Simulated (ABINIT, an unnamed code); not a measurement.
# CsH (Fm-3m): elastic constants by linear response, part 3 of 3

How stiff is CsH (Fm-3m), and how do its ions respond?

ABINIT 10.8.3; DFT LDA, scalar-relativistic, plane waves, PseudoDojo norm-conserving pseudopotentials.

So far. Step 5 (Linear response at Γ): The acoustic modes at Γ come out as far as 0.1 cm⁻¹ from zero, where they should vanish, a small numerical error; the Born charges miss their sum rule by 0.021 e, which is fair. Step 6 (Modes with the sum rule): The rule moves no optical mode by more than 0.1 cm⁻¹.

The database entry behind the starting cell differs from later determinations by our own check (0.1 to 0.3 % short, probably kX units), so it need not match the best structure at ambient conditions.

## Step 7: Finite strains in the unnamed code

Finite strains of the cell give the same constants by another road.

This step: DFT LDA, scalar-relativistic, plane waves, PseudoDojo norm-conserving pseudopotentials (unnamed code).

File input.yaml:

```yaml
crystal:
  lattice:
    - [-3.0471725121, 0.0, 3.0471725121]
    - [0.0, 3.0471725121, 3.0471725121]
    - [-3.0471725121, 3.0471725121, 0.0]
  atoms:
    - { symbol: Cs, position: [0.0, 0.0, 0.0] }
    - { symbol: H, position: [0.5, 0.5, 0.5] }
kpoints:
  mp_grid: { grid: [6, 6, 6] }
hamiltonian:
  xc: lda
  pseudopotentials: { kind: nc, accuracy: standard }
scf:
  occupations: { method: fixed }
output:
  forces: true
  stress: true
  eigenvalues: true
basis:
  ecutwfc: 1061.244
elastic:
  mode: relaxed_ion
```

On the command line:

```console
$ dft run input.yaml --threads 2 --pin off --max-ram 4096MiB --backend cpu --events-out ev --progress --plain --runs-dir out
```

Log:

```text
Engine: dft, aarch64-unknown-linux-gnu
Pseudopotentials: kind: nc
Pseudopotential: Cs, nc, valence charge 9, recommended cutoff 653.07327 eV (normal), Cs.nc.paw (PseudoDojo's, or run here from an input of PseudoDojo's; its table is named by hamiltonian.pseudopotentials.accuracy)
Pseudopotential: H, nc, valence charge 1, recommended cutoff 1006.821291 eV (normal), H.nc.paw (PseudoDojo's, or run here from an input of PseudoDojo's; its table is named by hamiltonian.pseudopotentials.accuracy)
Functional definition: SPW92
  exchange = slater_x
  correlation = pw_c
Crystal: 2 atoms, lattice volume = 56.588 Å³
Basis set: ecut = 1061.244 eV, 4477 PW (Γ)
Bands: 9, of which v1, the nominal top of the filled ones, is band 5 counted from 1 (4 counted from 0)
Symmetry: 48 space group operations
Space group: Fm-3m (ITA 225), of the structure as read, at distance tolerance 3.8e-5 Å
k-points: 16 of 216
Non-local potential: Cs, projectors of the file, l = 0: 2, l = 1: 2, l = 2: 2, l = 3: 2
Non-local potential: H, projectors of the file, l = 0: 2, l = 1: 1
Initial density: superposition of atomic densities (chi_scale 0.1, normalization cell, long waves kept (reshape's long-wave potential 0.00 eV rms))
Initial wavefunctions: pseudopotential atomic-orbital guess
Functional: x = slater, c = lda
SCF iter   1: F=—  HF=-654.419537 eV  |F-HF|=—  |Δ(HF+E_count)|=         —  Δρ=4.03e-2  dr2=1.52e0  ethr=3.10e-3  ⟨swp⟩=5.3  Hψ=988  notcnv=0  defer=24
preconditioner: auto → none  [insulator: Δε(μ)=3.204 eV  Ē_g=11.372 eV  n_scr=8 (ndim 8)  ℏωp=14.0 eV  f_vac=0.000  ε∞_Penn≈2.5]
SCF iter   2: F=—  HF=-653.844912 eV  |F-HF|=—  |Δ(HF+E_count)|=   5.75e-1  Δρ=6.02e-3  dr2=3.82e-2  ethr=3.10e-3  ⟨swp⟩=3.2  Hψ=371  notcnv=0  defer=27
SCF iter   3: F=—  HF=-653.841913 eV  |F-HF|=—  |Δ(HF+E_count)|=   3.00e-3  Δρ=2.95e-3  dr2=3.98e-3  ethr=3.82e-4  ⟨swp⟩=2.2  Hψ=319  notcnv=0  defer=28
SCF iter   4: F=—  HF=-653.843191 eV  |F-HF|=—  |Δ(HF+E_count)|=   1.28e-3  Δρ=4.40e-4  dr2=1.22e-4  ethr=3.98e-5  ⟨swp⟩=2.1  Hψ=183  notcnv=0  defer=28
SCF iter   5: F=—  HF=-653.843214 eV  |F-HF|=—  |Δ(HF+E_count)|=   2.29e-5  Δρ=7.43e-5  dr2=1.49e-6  ethr=1.22e-6  ⟨swp⟩=2.5  Hψ=252  notcnv=0  defer=28
SCF iter   6: F=—  HF=-653.843202 eV  |F-HF|=—  |Δ(HF+E_count)|=   1.23e-5  Δρ=1.49e-5  dr2=9.92e-8  ethr=1.49e-8  ⟨swp⟩=2.2  Hψ=227  notcnv=0  defer=27
SCF iter   7: F=—  HF=-653.843202 eV  |F-HF|=—  |Δ(HF+E_count)|=   2.49e-8  Δρ=2.05e-6  dr2=1.97e-9  ethr=9.92e-10  ⟨swp⟩=2.4  Hψ=215  notcnv=0  defer=27
SCF iter   8: F=—  HF=-653.843202 eV  |F-HF|=—  |Δ(HF+E_count)|=  4.73e-10  Δρ=2.42e-7  dr2=2.84e-11  ethr=1.97e-11  ⟨swp⟩=2.4  Hψ=230  notcnv=0  defer=27
SCF iter   9: F=—  HF=-653.843202 eV  |F-HF|=—  |Δ(HF+E_count)|=  4.89e-12  Δρ=1.72e-8  dr2=1.58e-13  ethr=2.84e-13 (applied; sched 1.00e-12)  ⟨swp⟩=2.2  Hψ=224  notcnv=0  defer=27
SCF iter  10: F=-653.843202 eV  HF=-653.843202 eV  |F-HF|=2.27e-13  |Δ(HF+E_count)|=  2.27e-13  Δρ=4.12e-9  dr2=3.84e-15  ethr=1.00e-12  ⟨swp⟩=12.0  Hψ=1360  notcnv=0
SCF 1 converged in 10 iterations: F = -653.843202 eV  dr2 = 3.84e-15
Crystal: 2 atoms, lattice volume = 56.361 Å³
Basis set: ecut = 1061.244 eV, 4469 PW (Γ)
Symmetry: 16 space group operations
k-points: 30 of 216
Initial density: handed on by an earlier stage of this run
Initial wavefunctions: those handed on with the density
[...]
preconditioner: auto → none  [insulator: Δε(μ)=1.751 eV  Ē_g=11.429 eV  n_scr=8 (ndim 8)  ℏωp=14.0 eV  f_vac=0.002  ε∞_Penn≈2.5]
[...]
SCF 2 converged in 8 iterations: F = -653.843101 eV  dr2 = 9.46e-15
Crystal: 2 atoms, lattice volume = 56.814 Å³
Basis set: ecut = 1061.244 eV, 4485 PW (Γ)
[...]
preconditioner: auto → none  [insulator: Δε(μ)=1.758 eV  Ē_g=11.417 eV  n_scr=8 (ndim 8)  ℏωp=13.9 eV  f_vac=0.003  ε∞_Penn≈2.5]
[...]
SCF 3 converged in 5 iterations: F = -653.843113 eV  dr2 = 2.64e-14
Crystal: 2 atoms, lattice volume = 56.701 Å³
[...]
preconditioner: auto → none  [insulator: Δε(μ)=1.755 eV  Ē_g=11.422 eV  n_scr=8 (ndim 8)  ℏωp=13.9 eV  f_vac=0.003  ε∞_Penn≈2.5]
[...]
SCF 4 converged in 2 iterations: F = -653.843180 eV  dr2 = 7.28e-14
Crystal: 2 atoms, lattice volume = 56.474 Å³
[...]
preconditioner: auto → none  [insulator: Δε(μ)=1.748 eV  Ē_g=11.429 eV  n_scr=8 (ndim 8)  ℏωp=14.0 eV  f_vac=0.003  ε∞_Penn≈2.5]
[...]
SCF 5 converged in 2 iterations: F = -653.843176 eV  dr2 = 7.49e-14
Crystal: 2 atoms, lattice volume = 56.587 Å³
Symmetry: 8 space group operations
k-points: 46 of 216
[...]
preconditioner: auto → none  [insulator: Δε(μ)=1.751 eV  Ē_g=11.424 eV  n_scr=8 (ndim 8)  ℏωp=14.0 eV  f_vac=0.003  ε∞_Penn≈2.5]
[...]
SCF iter   7: F=-653.843189 eV  HF=-653.843189 eV  |F-HF|=0.00e0  |Δ(HF+E_count)|=  1.14e-13  Δρ=8.28e-9  dr2=2.03e-14  ethr=1.00e-12  ⟨swp⟩=5.0  Hψ=1404  notcnv=0
SCF 6 converged in 7 iterations: F = -653.843189 eV  dr2 = 2.03e-14
iter 1 solved again at ethr=5.05e-12 eV; its pass at ethr=3.10e-3 eV (dr2=5.05e-10 eV) is discarded
SCF iter   1: F=—  HF=-653.843189 eV  |F-HF|=—  |Δ(HF+E_count)|=         —  Δρ=1.10e-6  dr2=5.15e-10  ethr=5.05e-12  ⟨swp⟩=3.6  Hψ=3168  notcnv=0  defer=51
SCF iter   2: F=—  HF=-653.843189 eV  |F-HF|=—  |Δ(HF+E_count)|=  3.74e-10  Δρ=4.89e-7  dr2=7.22e-11  ethr=5.05e-12  ⟨swp⟩=2.0  Hψ=512  notcnv=0  defer=51
SCF iter   3: F=—  HF=-653.843189 eV  |F-HF|=—  |Δ(HF+E_count)|=  1.54e-10  Δρ=9.55e-8  dr2=2.29e-12  ethr=7.22e-13 (applied; sched 1.00e-12)  ⟨swp⟩=2.0  Hψ=613  notcnv=0  defer=51
SCF iter   4: F=-653.843189 eV  HF=-653.843189 eV  |F-HF|=4.55e-13  |Δ(HF+E_count)|=  5.46e-12  Δρ=8.33e-9  dr2=3.01e-14  ethr=1.00e-12  ⟨swp⟩=4.0  Hψ=1899  notcnv=0
SCF 7 converged in 4 iterations: F = -653.843189 eV  dr2 = 3.01e-14
SCF iter   1: F=—  HF=-653.843198 eV  |F-HF|=—  |Δ(HF+E_count)|=         —  Δρ=8.86e-8  dr2=1.50e-13  ethr=1.00e-12  ⟨swp⟩=7.0  Hψ=3023  notcnv=0  defer=63
preconditioner: auto → none  [insulator: Δε(μ)=1.751 eV  Ē_g=11.425 eV  n_scr=8 (ndim 8)  ℏωp=14.0 eV  f_vac=0.003  ε∞_Penn≈2.5]
SCF iter   2: F=-653.843198 eV  HF=-653.843198 eV  |F-HF|=1.02e-12  |Δ(HF+E_count)|=  3.18e-12  Δρ=4.45e-8  dr2=3.90e-14  ethr=1.00e-12  ⟨swp⟩=3.8  Hψ=2304  notcnv=0
SCF 8 converged in 2 iterations: F = -653.843198 eV  dr2 = 3.90e-14
SCF iter   1: F=—  HF=-653.843198 eV  |F-HF|=—  |Δ(HF+E_count)|=         —  Δρ=8.85e-8  dr2=1.49e-13  ethr=1.00e-12  ⟨swp⟩=7.4  Hψ=3170  notcnv=0  defer=72
SCF iter   2: F=-653.843198 eV  HF=-653.843198 eV  |F-HF|=1.02e-12  |Δ(HF+E_count)|=  3.07e-12  Δρ=4.43e-8  dr2=3.74e-14  ethr=1.00e-12  ⟨swp⟩=3.8  Hψ=2298  notcnv=0
SCF 9 converged in 2 iterations: F = -653.843198 eV  dr2 = 3.74e-14
SCF converged after 10 iterations
Free energy (F): -653.843202 eV
Harris-Foulkes:  -653.843202 eV  (|F-HF|=2.27e-13)
Internal energy: -653.843202 eV  (E = F + TS)
E sigma→0 (E₀):  -653.843202 eV
Fermi energy:    4.294524 eV
--- Per-component energies (eV) ---
  E_band       = -51.908659
  E_kinetic    = 154.970520
  E_local      = -312.463994  (includes V_loc(G=0)·N_el)
  E_nonlocal   = 89.948741
  E_hartree    = 77.318946
  E_xc         = -196.288798
  E_vxc        = -139.001818  (∫ρ·V_xc dr)
  E_ewald      = -467.328617
  E_smearing   = -0.000000  (= −TS)
  E_closure    = 0.000000  (closes the sum)
  Σ components = -653.843202   (vs F -653.843202, Δ=0.00e0)
--- Forces (eV/Å), atoms counted from 1 ---
  atom   1  Cs     0.00000000    -0.00000000    -0.00000000
  atom   2  H     -0.00000000    -0.00000000     0.00000000
  max |Σ_I F_I| component: 1.35e-30 eV/Å
--- Stress (GPa, compression-positive) ---
        0.003165       0.000000      -0.000000
        0.000000       0.003165      -0.000000
       -0.000000       0.000000       0.003165
  P = ⅓ Tr σ = 0.0032 GPa (0.032 kbar)
--- Band table (eV; the first three rows and the last of 16) ---
  k-point 0: bands = ["-17.3321", "-3.5387", "-3.5387", "-3.5387", "2.1264", "9.2672", "9.2672", "9.2672", "10.4359"]
  k-point 1: bands = ["-17.2990", "-3.9091", "-3.5739", "-3.5739", "2.6573", "8.3425", "9.4337", "9.4337", "10.0188"]
  k-point 2: bands = ["-17.2314", "-4.5290", "-3.6426", "-3.6426", "3.6764", "6.8390", "9.0518", "9.0518", "10.5166"]
  k-point 15: bands = ["-17.1536", "-4.4554", "-4.1256", "-4.0051", "3.0969", "7.5129", "9.0567", "9.8162", "12.9689"]
--- Elastic constants: 2 strain directions × 4 members + reference (group order 48) ---
  dense FFT box of the reference and of every strained cell: 48×48×48
  strains applied: 11, 23; error gains: componentwise 1.00 (the most a stress slope's error grows in a printed constant), spectral 1.73 (1 for all six strains in a standard setting)
  C = ∂σ_k/∂η_j (tension-positive GPa; Voigt order 11 22 33 23 13 12):
        33.694      1.122      1.122     -0.000      0.000     -0.000
         1.122     33.694      1.122      0.000      0.000     -0.000
         1.122      1.122     33.694     -0.000      0.000     -0.000
         0.000      0.000      0.000      4.733     -0.000     -0.000
         0.000      0.000     -0.000      0.000      4.733     -0.000
        -0.000      0.000     -0.000     -0.000     -0.000      4.733
  reference stress σ⁰ (GPa):     -0.003     -0.003     -0.003      0.000      0.000     -0.000
  C* (energy form; C + prestress term) asymmetry max|C*_kj − C*_jk| = 1.998e-15 GPa — a small one proves nothing (zero by symmetry where the batch's group is 432, −43m or m−3m); a large one is finite-difference/SCF noise where every solve meets its electron count
  moduli (Voigt/Reuss/Hill, GPa): K = 11.98/11.98/11.98   G = 9.35/6.61/7.98   E = 19.59   ν = 0.227
  mechanically stable: yes (min eigenvalue of sym C = 4.73 GPa)
  strain η (Voigt 11):  stress-route row diagonal C_11 = 33.69 GPa, energy-path curvature d²(F+E_count+ΔE)/dδ²/Ω₀ = 33.69 GPa
    cells at ±δ against ±2δ: C11 33.70 and 33.70 GPa, apart by 0.02 % of the column's largest entry
         δ    σ_11 (GPa)             F (eV)   n_scf  n_hpsi   n_pw
    -4.000e-3      -0.1411        -653.8431008       8    6842   4469   relax 0 steps, max|allowed force component| 1.48e-31 eV/Å
    -2.000e-3      -0.0713        -653.8431755       2    4357   4477   relax 0 steps, max|allowed force component| 9.86e-32 eV/Å
     2.000e-3       0.0634        -653.8431803       2    4276   4477   relax 0 steps, max|allowed force component| 6.90e-31 eV/Å
     4.000e-3       0.1285        -653.8431125       5    5059   4485   relax 0 steps, max|allowed force component| 4.44e-31 eV/Å
  strain η (Voigt 23):  stress-route row diagonal C_44 = 4.73 GPa, energy-path curvature d²(F+E_count+ΔE)/dδ²/Ω₀ = 4.73 GPa
    cells at ±δ against ±2δ: C44 4.73 and 4.73 GPa, apart by 0.00 % of the column's largest entry
         δ    σ_23 (GPa)             F (eV)   n_scf  n_hpsi   n_pw
    -4.000e-3      -0.0189        -653.8431885       7    8692   4477   relax 0 steps, max|allowed force component| 3.33e-30 eV/Å
    -2.000e-3      -0.0095        -653.8431985       2    6616   4477   relax 0 steps, max|allowed force component| 1.77e-30 eV/Å
     2.000e-3       0.0095        -653.8431985       2    6475   4477   relax 0 steps, max|allowed force component| 3.65e-30 eV/Å
     4.000e-3       0.0189        -653.8431885       4    7342   4477   relax 0 steps, max|allowed force component| 1.30e-30 eV/Å
```

Elapsed: 30 s, on 2 threads of Arm Neoverse N1, shared host; peak memory 0.38 GiB; 57 s of CPU time.

Numbers from this step:

- pressure: 0.003165 GPa
- gap on the k-mesh: 1.751 eV

The Voigt bulk modulus by finite strains is 11.98 GPa.

## Step 8: The two compared

The two runs side by side. Further quantities:

```
 quantity  ABINIT  unnamed
C11 (GPa)    33.5   33.69
C12 (GPa)     1.1    1.12
C13 (GPa)     1.1    1.12
C22 (GPa)    33.5   33.69
C23 (GPa)     1.1    1.12
C33 (GPa)    33.5   33.69
C44 (GPa)    4.75    4.73
C55 (GPa)    4.75    4.73
C66 (GPa)    4.75    4.73
```

## Step 9: Results

| Property | Result |
| --- | --- |
| space group after relaxation | Fm-3m |
| volume per atom | 28.3 Å³ |
| highest optical zone-centre mode (no LO-TO term) | 454.1 cm⁻¹ |
| highest mode moved by the LO-TO term | 727 cm⁻¹ |
| mean high-frequency dielectric constant | 3.49 |
| largest Born charge in size (third of the trace) | 1.15 e |
| mean static dielectric constant | 8.95 |
| C11, C33, C44, C12 (relaxed ions) | 33.5, 33.5, 4.75, 1.1 GPa |
| imaginary optical modes at the zone centre (no q mesh in this session) | none |

CsH (Fm-3m) has a bulk modulus of 11.9 GPa (Voigt mean, relaxed ions). With an inversion centre the piezoelectric tensor vanishes by symmetry. At the LDA level the optical modes of CsH (Fm-3m) at the zone centre (no LO-TO term) lie at 454 cm⁻¹. Along the directions run, the highest mode that the macroscopic field moves lies at 727 cm⁻¹. Lattice motion raises the mean dielectric constant from 3.492 to 8.948. Clamped and relaxed constants agree within 0.5 GPa. Strain response and finite strains agree within 0.6 % of the largest constant. The Lyddane-Sachs-Teller relation holds: (ωLO/ωTO)² is 2.56 and ε₀/ε∞ is 2.56. These are harmonic frequencies at zero temperature: anharmonic shifts and linewidths and thermal expansion are left out. Spin-orbit coupling is left out, which can matter for the heavy elements here.

[Host names and launcher messages were left out of these logs when they were recorded.]

[Logs are printed without paths, hosts, clocks, repeated set-up lines and the standing remarks that a program may print on its own settings, such as how far it seeks lower states.]

[Hosts, paths, dates, database ids (printed as entryN), source tags and the programs' standing remarks are cut or masked in the printed files.]
